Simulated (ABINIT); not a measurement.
# PbBrCl (P4/nmm): G0W0 with ABINIT, start to end

Aim: the G0W0 gap of PbBrCl (P4/nmm) on PBEsol with spin-orbit coupling, step by step.

Main program and level: ABINIT 10.8.3; PBEsol and many-body steps on it, plane waves.

## Step 1: Starting point

The structure is tetragonal, space group P4/nmm (No. 129). The conventional cell has a = 4.703 Å, b = 4.703 Å, c = 7.902 Å, α = 90.00°, β = 90.00°, γ = 90.00°. Nearest to Pb lie 4 Cl at 2.99 Å and 5 Br at 3.18 to 3.48 Å. Nearest to Br lie 5 Pb at 3.18 to 3.48 Å. Nearest to Cl lie 4 Pb at 2.99 Å. Farther neighbours and most contacts between anions are not listed.

The cell and positions are those that the Materials Project relaxed with its own functionals (PBE, PBE+U or r2SCAN), kept fixed.

## Step 2: Ground state

This step: ABINIT 10.8.3; DFT, PBEsol with spin-orbit coupling, plane waves, norm-conserving pseudopotentials.

The ground-state density comes first.

Input file run.abi:

```
acell 3*1.0 Angstrom
rprim 
  4.703055000000 0.000000000000 0.000000000000
  0.000000000000 4.703055000000 0.000000000000
  0.000000000000 0.000000000000 7.902407000000
ntypat 3
znucl 82 35 17
natom 6
typat 1 1 2 2 3 3
xred 
  0.500000000000 0.000000000000 0.766938000000
  0.000000000000 0.500000000000 0.233062000000
  0.000000000000 0.500000000000 0.635174000000
  0.500000000000 0.000000000000 0.364826000000
  0.000000000000 0.000000000000 0.000000000000
  0.500000000000 0.500000000000 0.000000000000
pp_dirpath "pseudos"
pseudos "Pb.upf, Br.upf, Cl.upf"
ecut 34
nspinor 2
ngkpt 4 4 2
nshiftk 1
shiftk 0 0 0
kptopt 1
chksymbreak 0
nband 106
occopt 1
tolvrs 1e-10
nstep 60
prtwf 0
optforces 0
optstress 0
indata_prefix "in"
outdata_prefix "out"
tmpdata_prefix "tmp"
```

Command:

```
$ OMP_NUM_THREADS=1 mpirun -n 8 abinit run.abi > log
```

Numbers of over 12 decimals in the logs are rounded to 6 here.

Log:

```text
.Version 10.8.3 of ABINIT. v10.8.2 released Aug 2026.

 Symmetries : space group P4/n m m (#129); Bravais tP (primitive tetrag.)
================================================================================
 Values of the parameters that define the memory need of the present run
     intxc =       0    ionmov =       0      iscf =       7    lmnmax =      18
     lnmax =      18     mgfft =      80  mpssoang =       5    mqgrid =    3920
     natom =       6  nloc_mem =       1    nspden =       1   nspinor =       2
    nsppol =       1      nsym =      16    n1xccc =    2501    ntypat =       3
    occopt =       1   xclevel =       2
-    mband =         106        mffmem =           1         mkmem =           2
       mpw =       11227          nfft =      184320          nkpt =          12
================================================================================
  Rough estimation (10% accuracy) of disk space for files :
================================================================================

--------------------------------------------------------------------------------
------------- Echo of variables that govern the present computation ------------
--------------------------------------------------------------------------------
 -outvars: echo values of preprocessed input variables --------
            acell      1.8897261259E+00  1.8897261259E+00  1.8897261259E+00 Bohr

      chksymbreak           0
             ecut      3.40000000E+01 Hartree
-          fftalg         312

              ixc     -116133
              kpt      0.00000000E+00  0.00000000E+00  0.00000000E+00
                       2.50000000E-01  0.00000000E+00  0.00000000E+00
                       5.00000000E-01  0.00000000E+00  0.00000000E+00
                       2.50000000E-01  2.50000000E-01  0.00000000E+00
                       5.00000000E-01  2.50000000E-01  0.00000000E+00
                       5.00000000E-01  5.00000000E-01  0.00000000E+00
                       0.00000000E+00  0.00000000E+00  5.00000000E-01
                       2.50000000E-01  0.00000000E+00  5.00000000E-01
                       5.00000000E-01  0.00000000E+00  5.00000000E-01
                       2.50000000E-01  2.50000000E-01  5.00000000E-01
                       5.00000000E-01  2.50000000E-01  5.00000000E-01
[...]
kptrlatt        4    0    0      0    4    0      0    0    2
          kptrlen      2.98667699E+01
P           mkmem           2
            natom           6
            nband         106
            ngfft          48      48      80
             nkpt          12
          nspinor           2
            nstep          60
             nsym          16
           ntypat           3
              occ      1.000000  1.000000  1.000000  1.000000  1.000000  1.000000
                       1.000000  1.000000  1.000000  1.000000  1.000000  1.000000
                       1.000000  1.000000  1.000000  1.000000  1.000000  1.000000
                       1.000000  1.000000  1.000000  1.000000  1.000000  1.000000
                       1.000000  1.000000  1.000000  1.000000  1.000000  1.000000
                       1.000000  1.000000  1.000000  1.000000  1.000000  1.000000
                       1.000000  1.000000  1.000000  1.000000  1.000000  1.000000
                       1.000000  1.000000  1.000000  1.000000  1.000000  1.000000
                       1.000000  1.000000  1.000000  1.000000  1.000000  1.000000
   [... 7 further rows ...]
                       0.000000  0.000000  0.000000  0.000000  0.000000  0.000000
                       0.000000  0.000000  0.000000  0.000000
        optforces           0
        optstress           0
            prtwf           0
            rprim      4.7030550000E+00  0.0000000000E+00  0.0000000000E+00
[...]
spgroup         129

           tolvrs      1.00000000E-10

             xred      5.0000000000E-01  0.0000000000E+00  7.6693800000E-01
[...]
znucl       82.00000   35.00000   17.00000

================================================================================

 chkinp: Checking input parameters for consistency.

================================================================================
== DATASET  1 ==================================================================
-   mpi_nproc: 8, omp_nthreads: 1 (-1 if OMP is not activated)
-    --> not optimal distribution: autoparal keyword recommended in input file <--

--- !DatasetInfo
iteration_state: {dtset: 1, }
dimensions: {natom: 6, nkpt: 12, mband: 106, nsppol: 1, nspinor: 2, nspden: 1, mpw: 11227, }
cutoff_energies: {ecut:  34.0, pawecutdg:  -1.0, }
electrons: {nelect:   9.20000000E+01, charge:   0.00000000E+00, occopt:   1.00000000E+00, tsmear:   1.00000000E-02, }

 Real(R)+Recip(G) space primitive vectors, cartesian coordinates (Bohr,Bohr^-1):
 R(1)=  8.8874859  0.0000000  0.0000000  G(1)=  0.1125178  0.0000000  0.0000000
 R(2)=  0.0000000  8.8874859  0.0000000  G(2)=  0.0000000  0.1125178  0.0000000
 R(3)=  0.0000000  0.0000000 14.9333850  G(3)=  0.0000000  0.0000000  0.0669641
 Unit cell volume ucvol=  1.1795493E+03 bohr^3
 Angles (23,13,12)=  9.00000000E+01  9.00000000E+01  9.00000000E+01 degrees

 getcut: wavevector=  0.0000  0.0000  0.0000  ngfft=  48  48  80
[...]
--------------------------------------------------------------------------------

_setup2: Arith. and geom. avg. npw (full set) are   11176.469   11176.443

================================================================================

--- !BeginCycle
iteration_state: {dtset: 1, }
solver: {iscf: 7, nstep: 60, nline: 4, wfoptalg: 0, }
tolerances: {tolvrs: 1.00E-10, }

     iter   Etot(hartree)      deltaE(h)  residm     vres2
 ETOT  1  -721.72291675343    -7.217E+02 1.910E+00 4.269E+02
 ETOT  2  -723.21422898662    -1.491E+00 2.933E-02 4.287E+01
 ETOT  3  -723.22360983996    -9.381E-03 3.717E-03 7.984E+00
 ETOT  4  -723.22406308148    -4.532E-04 1.538E-03 3.701E-01
 ETOT  5  -723.22407943194    -1.635E-05 1.723E-03 1.692E-01
 ETOT  6  -723.22408729919    -7.867E-06 1.271E-03 6.876E-03
 ETOT  7  -723.22408756963    -2.704E-07 5.919E-04 1.062E-03
 ETOT  8  -723.22408759729    -2.766E-08 7.389E-04 1.917E-04
 ETOT  9  -723.22408760433    -7.043E-09 2.435E-04 3.085E-05
 ETOT 10  -723.22408760559    -1.263E-09 2.732E-04 1.282E-06
 ETOT 11  -723.22408760568    -8.617E-11 7.792E-05 1.286E-08
 ETOT 12  -723.22408760566     1.842E-11 8.517E-05 2.490E-09
 ETOT 13  -723.22408760571    -4.616E-11 2.314E-05 1.951E-10
 ETOT 14  -723.22408760567     3.979E-11 2.527E-05 6.100E-12

 At SCF step   14       vres2   =  6.10E-12 < tolvrs=  1.00E-10 =>converged.

--- !ResultsGS
iteration_state: {dtset: 1, }
comment   : Summary of ground state results
lattice_vectors:
- [  8.8874859,   0.0000000,   0.0000000, ]
- [  0.0000000,   8.8874859,   0.0000000, ]
- [  0.0000000,   0.0000000,  14.9333850, ]
lattice_lengths: [   8.88749,    8.88749,   14.93338, ]
lattice_angles: [ 90.000,  90.000,  90.000, ] # degrees, (23, 13, 12)
lattice_volume:   1.1795493E+03
convergence: {deltae:  3.979E-11, res2:  6.100E-12, residm:  2.527E-05, diffor:  0.000E+00, }
etotal    :  -7.23224088E+02
entropy   :   0.00000000E+00
fermie    :   1.01033142E-01
cartesian_stress_tensor: null
pressure_GPa: null
xred      :
- [  5.0000E-01,   0.0000E+00,   7.6694E-01, Pb]
- [  0.0000E+00,   5.0000E-01,   2.3306E-01, Pb]
- [  0.0000E+00,   5.0000E-01,   6.3517E-01, Br]
- [  5.0000E-01,   0.0000E+00,   3.6483E-01, Br]
- [  0.0000E+00,   0.0000E+00,   0.0000E+00, Cl]
- [  5.0000E-01,   5.0000E-01,   0.0000E+00, Cl]
cartesian_forces: null
force_length_stats: {min: null, max: null, mean: null, }

 Integrated electronic density in atomic spheres:
 ------------------------------------------------
 Atom  Sphere_radius  Integrated_density
[...]
================================================================================

 ----iterations are completed or convergence reached----

 Mean square residual over all n,k,spin=   29.810E-09; max=  25.266E-06
 reduced coordinates (array xred) for    6 atoms
[...]
0.000000000000      0.500000000000      0.233062000000
       0.000000000000      0.500000000000      0.635174000000
       0.500000000000      0.000000000000      0.364826000000
       0.000000000000      0.000000000000      0.000000000000
       0.500000000000      0.500000000000      0.000000000000
 rms dE/dt=  0.0000E+00; max dE/dt=  0.0000E+00; dE/dt below (all hartree)
    1       0.000000000000      0.000000000000      0.000000000000
    2       0.000000000000      0.000000000000      0.000000000000
    3       0.000000000000      0.000000000000      0.000000000000
    4       0.000000000000      0.000000000000      0.000000000000
    5       0.000000000000      0.000000000000      0.000000000000
    6       0.000000000000      0.000000000000      0.000000000000

 cartesian coordinates (angstrom) at end:
    1      2.351527     0.000000     6.060656
    2      0.000000     2.351527     1.841751
    3      0.000000     2.351527     5.019403
    4      2.351527     0.000000     2.883004
    5      0.000000     0.000000     0.000000
    6      2.351527     2.351527     0.000000
 length scales=  1.889726125908  1.889726125908  1.889726125908 bohr
              =  1.000000000000  1.000000000000  1.000000000000 angstroms
 prteigrs : about to open file out_EIG
 Fermi (or HOMO) energy (hartree) =   0.10103   Average Vxc (hartree)=  -0.35193
 Eigenvalues (hartree) for nkpt=  12  k points:
 kpt#   1, nband=106, wtk=  0.03125, kpt=  0.0000  0.0000  0.0000 (reduced coord)
  -4.97379   -4.97379   -4.97377   -4.97377   -3.44707   -3.44707   -3.44707   -3.44707
  -2.62320   -2.62320   -2.62320   -2.62320   -2.62252   -2.62252   -2.62252   -2.62252
  -2.08623   -2.08623   -2.08622   -2.08622   -2.08597   -2.08597   -2.08596   -2.08596
  -2.04641   -2.04641   -2.04640   -2.04640   -2.04618   -2.04618   -2.04618   -2.04618
  -2.04607   -2.04607   -2.04606   -2.04606   -0.52568   -0.52568   -0.52541   -0.52541
  -0.52457   -0.52457   -0.52449   -0.52449   -0.43318   -0.43318   -0.43074   -0.43074
  -0.43007   -0.43007   -0.42997   -0.42997   -0.42979   -0.42979   -0.42955   -0.42955
  -0.41945   -0.41945   -0.37517   -0.37517   -0.37385   -0.37385   -0.36185   -0.36185
  -0.15815   -0.15815   -0.10560   -0.10560   -0.01548   -0.01548   -0.01135   -0.01135
   0.04486    0.04486    0.04495    0.04495    0.04860    0.04860    0.05786    0.05786
   0.06590    0.06590    0.06659    0.06659    0.07196    0.07196    0.07585    0.07585
   0.08711    0.08711    0.08810    0.08810    0.20527    0.20527    0.22581    0.22581
   0.26781    0.26781    0.26936    0.26936    0.28878    0.28878    0.32762    0.32762
   0.33556    0.33556
 prteigrs : prtvol=0 or 1, do not print more k-points.

--- !EnergyTerms
iteration_state     : {dtset: 1, }
comment             : Components of total free energy in Hartree
kinetic             :  2.87388625609959E+02
hartree             :  2.17168579654150E+02
xc                  : -1.20424749638976E+02
Ewald energy        : -3.78547573397681E+02
psp_core            :  1.05633387506223E+01
local_psp           : -6.60422117868078E+02
non_local_psp       : -7.89501907156620E+01
total_energy        : -7.23224087605666E+02
total_energy_eV     : -1.96799299902350E+04
band_energy         : -1.07677403743104E+02

== END DATASET(S) ==============================================================
================================================================================

 -outvars: echo values of variables after computation  --------
           etotal     -7.2322408761E+02
            nband         106
             nkpt          12
          spgroup         129
 [... the other variables as echoed above ...]

 Calculation completed.
```

Run time: 9.9 min. Hardware: 8 MPI ranks of Arm Neoverse V1, shared host; peak memory 1.4 GiB.

This step gave:

| Quantity | Value |
| --- | --- |
| total energy | -19679.9300 eV |
| gap | 2.585 eV |
| k of the valence top | 0, 0, 0.5 |
| k of the conduction bottom | 0.25, 0.25, 0.5 |
| least direct gap | 2.680 eV |

The gap is indirect, with the least direct gap 0.10 eV higher.

(Part 1 of 3 ends here.)

[Paths, hosts, dates, memory and timing lines, banners, echoed tables and standing remarks are left out of the program output.]

[Logs are printed without paths, hosts, clocks, repeated set-up lines and the standing remarks that a program may print on its own settings, such as how far it seeks lower states.]

[Runs of the session that timed out or met a known fault of the program may be left out.]

[Hosts, paths, dates, database ids (printed as entryN), source tags and the programs' standing remarks are cut or masked in the printed files.]

[G0W0 gaps are taken among the corrected bands and points alone; a level outside them can change the order at an edge.]

[Where the unnamed code stands beside ABINIT at settings called matched, ABINIT's density can come from a denser mesh and the files from another edition; pairs whose starting gaps differed by over 0.03 eV were left out, so agreement reads better than it is.]
